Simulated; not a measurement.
# How well the gap of WO3 (P4/nmm) can be computed, part 3 of 3

Wanted: the gap of WO3 (P4/nmm) by functionals, hybrids and G0W0, carried to the basis limit, with what remains uncertain.

Density functionals, hybrids, G0W0, plane waves, PAW. Known limits of the many-body steps: not at the basis limit; no spin-orbit coupling; coarse k mesh.

So far. Step 10 (G0W0@LDA, 2×2×4 mesh, 461 empty bands, screening to 150 …): Against the run with 4×4×4 mesh, 461 empty bands, screening to 150 eV, the gap moves by −0.25 eV, while the start moved by −0.14 eV. Step 11 (G0W0@HSE06, 4×4×4 mesh, 993 empty bands, screening to …): Against the run with 4×4×4 mesh, 993 empty bands, screening to 250 eV on LDA, the gap moves by +0.30 eV, while the start moved by +1.23 eV.

The database entry behind the starting cell lists a temperature of 1200 K, so it need not match the best structure at ambient conditions.

In doubt: masses and optical values from hybrid runs of this build are listed as unsure (steps 11, 14), which bears on the screening that GW takes from such a start.

### Step 12. G0W0@LDA, 4×4×4 mesh, 993 empty bands, screening to 250 eV, plasmon pole

A plasmon pole stands in for the full frequency dependence of the screening; this run shows what that costs in accuracy.

This step: G0W0 on LDA, plane waves, PAW.

Contents of input.yaml:

```yaml
crystal:
  lattice:
    - [5.3031, 0.0, 0.0]
    - [0.0, 5.3031, 0.0]
    - [0.0, 0.0, 3.9348]
  atoms:
    - { symbol: W, position: [0.5, 0.0, 0.9336] }
    - { symbol: W, position: [0.0, 0.5, 0.0664] }
    - { symbol: O, position: [0.25, 0.75, 0.0] }
    - { symbol: O, position: [0.75, 0.75, 0.0] }
    - { symbol: O, position: [0.75, 0.25, 0.0] }
    - { symbol: O, position: [0.25, 0.25, 0.0] }
    - { symbol: O, position: [0.5, 0.0, 0.494] }
    - { symbol: O, position: [0.0, 0.5, 0.506] }
kpoints:
  mp_grid: { grid: [4, 4, 4] }
hamiltonian:
  xc: lda
scf:
  occupations: { method: fixed }
gw:
  n_empty_bands: 993
  ecut_chi: 250.0
  qp_bands: [v2, c2]
  qp_kpoints: band_edges
  screening: { model: godby_needs }
```

The run is started by

```
dft run input.yaml --threads 3 --pin off --max-ram 64512MiB --backend cuda --events-out ev --progress --plain --runs-dir out --devices 1 --max-vram 24GiB  # rebuilt from the run's record
```

Numbers of over 12 decimals in the logs are rounded to 6 here.

Log:

```text
GPUs: using 1 of 1 available (devices: 1).
[...]
GPU FFT provider: cuFFT
GPU libraries: cuBLAS 13.8.1, cuFFT 12.4.0, cuSOLVER 12.3.2
Crystal: 8 atoms, lattice volume = 110.658 Å³
Basis set: ecut = 420 eV, 2141 PW (Γ)
Bands: 40, of which v1, the nominal top of the filled ones, is band 32 counted from 1 (31 counted from 0)
Symmetry: 16 space group operations
[...]
k-points: 18 of 64
[...]
1    34      8.5945   -16.5338    -4.2473   -21.7934  0.7939     9.6137     9.6067  root
[...]
17    31      5.4428   -26.2231     4.4536   -21.4671  0.7487     5.1398     5.1404  root
    17    32      5.4428   -26.2231     4.4536   -21.4671  0.7487     5.1398     5.1404  root
    17    33      9.7279   -17.1731    -4.6742   -22.9577  0.7816    10.8576    10.8382  root
    17    34      9.7279   -17.1731    -4.6742   -22.9577  0.7816    10.8576    10.8382  root
[key lines of the parts left out:]
SCF converged after 8 iterations
Free energy (F): -23593.404395 eV
Fermi energy:    5.828319 eV
```

Wall time 1.8 min (1 × NVIDIA H100 80GB HBM3 (shared by 3 runs) with 3 threads of AMD EPYC 7R13 (Zen 3), shared host); peak memory 6.8 GiB; 3.5 min of CPU time.

This step gave:

* bands summed: 1025
* plasmon-pole fit frequency: 28.24 eV
* RPA ε∞ on this mesh (eigenvalues): 4.645, 9.225, 9.225
* plane waves in the screening matrix: 979
* G0W0 gap on the mesh: 1.490 eV
* k of the valence top: 0, 0, -0.5
* k of the conduction bottom: 0, 0, 0
* starting gap on the mesh: 0.5165 eV
* least direct G0W0 gap on the computed points: 1.499 eV

Against the run with 4×4×4 mesh, 993 empty bands, screening to 250 eV, the gap moves by −0.08 eV.

### Step 13. G0W0@LDA, 4×4×4 mesh, 1472 empty bands, screening to 325 eV, hard PAW files

Other atomic data (hard PAW) test the pseudisation: the cutoff goes from 420 to 930 eV and the valence electrons from 64 to 92, which opens shells that were frozen. Bands and screening cutoff change too, so the step is no clean test of the files.

Edit input.yaml of step 12 so:

```diff
@@ -18,2 +18,3 @@
   xc: lda
+  pseudopotentials: { kind: paw, source: dft }
 scf:
@@ -21,6 +22,6 @@
 gw:
-  n_empty_bands: 993
-  ecut_chi: 250.0
+  n_empty_bands: 1472
+  ecut_chi: 325.0
   qp_bands: [v2, c2]
   qp_kpoints: band_edges
-  screening: { model: godby_needs }
+  screening: { model: contour_deformation }
```

Log:

```text
GPUs: using 1 of 1 available (devices: 1).
[...]
GPU FFT provider: cuFFT
GPU libraries: cuBLAS 13.8.1, cuFFT 12.4.0, cuSOLVER 12.3.2
Crystal: 8 atoms, lattice volume = 110.658 Å³
Basis set: ecut = 930 eV, 7099 PW (Γ)
Bands: 56, of which v1, the nominal top of the filled ones, is band 46 counted from 1 (45 counted from 0)
Symmetry: 16 space group operations
[...]
k-points: 18 of 64
[...]
1    48     10.0517   -16.5160    -4.6057   -21.7763  0.7393    10.7178    10.7063  root
[...]
17    45      6.8900   -26.2561     4.1274   -21.4921  0.6939     6.2404     6.2534  root
    17    46      6.8900   -26.2561     4.1274   -21.4921  0.6939     6.2404     6.2534  root
    17    47     11.1896   -17.1394    -5.1066   -22.9288  0.7165    11.8887    11.8724  root
    17    48     11.1896   -17.1394    -5.1066   -22.9288  0.7165    11.8887    11.8724  root
[key lines of the parts left out:]
SCF converged after 10 iterations
Free energy (F): -38583.682036 eV
Fermi energy:    7.276276 eV
```

The job ended after 4.3 min (1 × NVIDIA H100 80GB HBM3 (shared by 3 runs) with 3 threads; peak memory 11 GiB; 8.3 min of CPU time).

Numbers from this step:

```yaml
bands_summed: 1518
rpa_eps_infinity_on_this_mesh_eigenvalues: 4.649, 9.224, 9.224
plane_waves_in_the_screening_matrix: 1467
g0w0_gap_on_the_mesh: 1.622 eV
k_of_the_valence_top: 0, 0, -0.5
k_of_the_conduction_bottom: 0, 0, 0
starting_gap_on_the_mesh: 0.5201 eV
least_direct_g0w0_gap_on_the_computed_points: 1.630 eV
```

Against the run with 4×4×4 mesh, 993 empty bands, screening to 250 eV, the gap moves by +0.05 eV.

### Step 14. G0W0@PBE0, 4×4×4 mesh, 993 empty bands, screening to 250 eV

This step: G0W0 on PBE0, plane waves, PAW.

Edit input.yaml of step 13 so:

```diff
@@ -17,4 +17,3 @@
 hamiltonian:
-  xc: lda
-  pseudopotentials: { kind: paw, source: dft }
+  xc: pbe0
 scf:
@@ -22,4 +21,4 @@
 gw:
-  n_empty_bands: 1472
-  ecut_chi: 325.0
+  n_empty_bands: 993
+  ecut_chi: 250.0
   qp_bands: [v2, c2]
```

Log:

```text
GPUs: using 1 of 1 available (devices: 1).
[...]
GPU FFT provider: cuFFT
GPU libraries: cuBLAS 13.8.1, cuFFT 12.4.0, cuSOLVER 12.3.2
Crystal: 8 atoms, lattice volume = 110.658 Å³
Basis set: ecut = 420 eV, 2141 PW (Γ)
Bands: 40, of which v1, the nominal top of the filled ones, is band 32 counted from 1 (31 counted from 0)
Symmetry: 16 space group operations
[...]
k-points: 18 of 64
[...]
1    33      7.2440   -14.9747    -4.1534   -19.0865  0.8232     7.2025     7.2024  root
     1    34      9.6243   -16.0742    -4.1378   -20.3532  0.8023     9.7656     9.7653  root
[...]
17    31      4.3165   -26.3446     3.7540   -22.8458  0.7611     4.5709     4.5717  root
    17    32      4.3165   -26.3446     3.7540   -22.8458  0.7611     4.5709     4.5717  root
    17    33     10.8754   -16.8142    -4.4573   -21.4441  0.7867    11.0484    11.0480  root
    17    34     10.8754   -16.8142    -4.4573   -21.4441  0.7867    11.0484    11.0480  root
[key lines of the parts left out:]
Free energy (F): -24172.032163 eV
Fermi energy:    4.757122 eV
```

The job ended after 4 min (1 × NVIDIA H100 80GB HBM3 (shared by 3 runs) with 3 threads; peak memory 4.8 GiB; 5.9 min of CPU time).

This step gave:

```
bands summed                                 : 1025
RPA ε∞ on this mesh (eigenvalues)            : 3.463, 4.735, 4.735
plane waves in the screening matrix          : 979
G0W0 gap on the mesh                         : 2.092 eV
k of the valence top                         : 0, 0, -0.5
k of the conduction bottom                   : 0, 0, 0
starting gap on the mesh                     : 2.477 eV
least direct G0W0 gap on the computed points : 2.101 eV
```

Against the run with 4×4×4 mesh, 993 empty bands, screening to 250 eV on HSE06, the gap moves by +0.22 eV, while the start moved by +0.73 eV.

### Step 15. The ladder

Times are wall times on 1 × NVIDIA H100 80GB HBM3 (shared by 3 runs) with 3 threads of AMD EPYC 7R13 (Zen 3), shared host, good to a factor of about two. G0W0 rows are gaps on the mesh, lowered by the amount that the mesh misses the start's edges, a rough step that assumes the same correction there.

| level | gap (eV) | least direct gap (eV) | time |
| --- | --- | --- | --- |
| LDA | 0.52 | 0.52 | 5.8 s |
| LDA+SOC | 0.48 | 0.48 | 4.5 s |
| HSE06 | 1.75 | 1.76 | 22 s |
| PBE0 | 2.48 | 2.48 | 30 s |
| G0W0@LDA (163 empty bands) | 1.48 | - | 11 s |
| G0W0@LDA (461 empty bands) | 1.50 | - | 22 s |
| G0W0@LDA (993 empty bands) | 1.57 | - | 86 s |
| G0W0@LDA (461 empty bands, 2×2×4) | 1.25 | - | 7.2 s |
| G0W0@HSE06 (993 empty bands) | 1.87 | - | 4.4 min |
| G0W0@LDA (993 empty bands, plasmon pole) | 1.49 | - | 1.8 min |
| G0W0@LDA (1472 empty bands, hard PAW) | 1.62 | - | 4.3 min |
| G0W0@PBE0 (993 empty bands) | 2.09 | - | 4 min |

### Step 16. Adding up the best estimate

| term | eV | running total (eV) |
| --- | --- | --- |
| G0W0 on the mesh, top rung | 1.571 | 1.571 |
| to the limit, by a line in one over the bands through the two top rungs | +0.066 | 1.637 |
| spin-orbit change, from LDA | −0.042 | 1.595 |

Changes that are not added in, each against a run with equal bands and cutoff:

| change | eV |
| --- | --- |
| the coarser 2×2×4 mesh (change of the correction alone) | −0.11 |
| start HSE06 | +0.30 |
| plasmon pole in place of full frequency | −0.08 |
| start PBE0 | +0.52 |

### Step 17. Outcome

```
LDA gap                                        : 0.52 eV, indirect (only 8 meV under the direct gap)
HSE06                                          : 1.75 eV
PBE0                                           : 2.48 eV
G0W0, top rung on the mesh                     : 1.57 eV
best estimate, G0W0@LDA with spin-orbit change : 1.60 eV
GW settings of the top rung                    : 4×4×4 mesh, 993 empty bands, screening to 250 eV
known limits                                   : one-shot GW, static lattice; coarse k mesh
```

What this shows: The best estimate for G0W0@LDA is 1.60 eV, indirect (only 8 meV under the direct gap) by LDA+SOC, against 0.48 eV at the start (both with spin-orbit coupling). The pair of rungs below gives a limit −0.12 eV away. On hard PAW files with 1518 bands the gap on the mesh is 1.62 eV, against a limit of 1.64 eV on default PAW files; that run is itself short of its own limit, so the pair doesn't isolate the files. Of the changes left open the largest, +0.52 eV, comes from starting at PBE0. Among the functionals HSE06 comes nearest: +0.11 eV from the estimate without its spin-orbit term (1.64 eV). That ranking leans on the start chosen for G0W0. The RPA ε∞ on the GW mesh averages 7.7 against 6.7 from perturbation theory, which takes a denser mesh of its own: the GW mesh overstates the screening, which tends to leave the correction low. All runs took 19 min, 89 % of it in G0W0. The 4×4×4 mesh is coarse for this cell (its supercell is 16 Å along the shortest edge). The RPA ε∞ on it, from the LDA start, is 4.64 and 9.22; such meshes misread the long-range screening, most where the gap is narrow.

[Paths, hosts, dates, memory and timing lines, banners, echoed tables and standing remarks are left out of the program output.]

[Logs are printed without paths, hosts, clocks, repeated set-up lines and the standing remarks that a program may print on its own settings, such as how far it seeks lower states.]

[Runs of the session that timed out or met a known fault of the program may be left out.]

[Cells called generated may have been cut or substituted from an entry of the Crystallography Open Database or the Materials Project.]

[Hosts, paths, dates, database ids (printed as entryN), source tags and the programs' standing remarks are cut or masked in the printed files.]
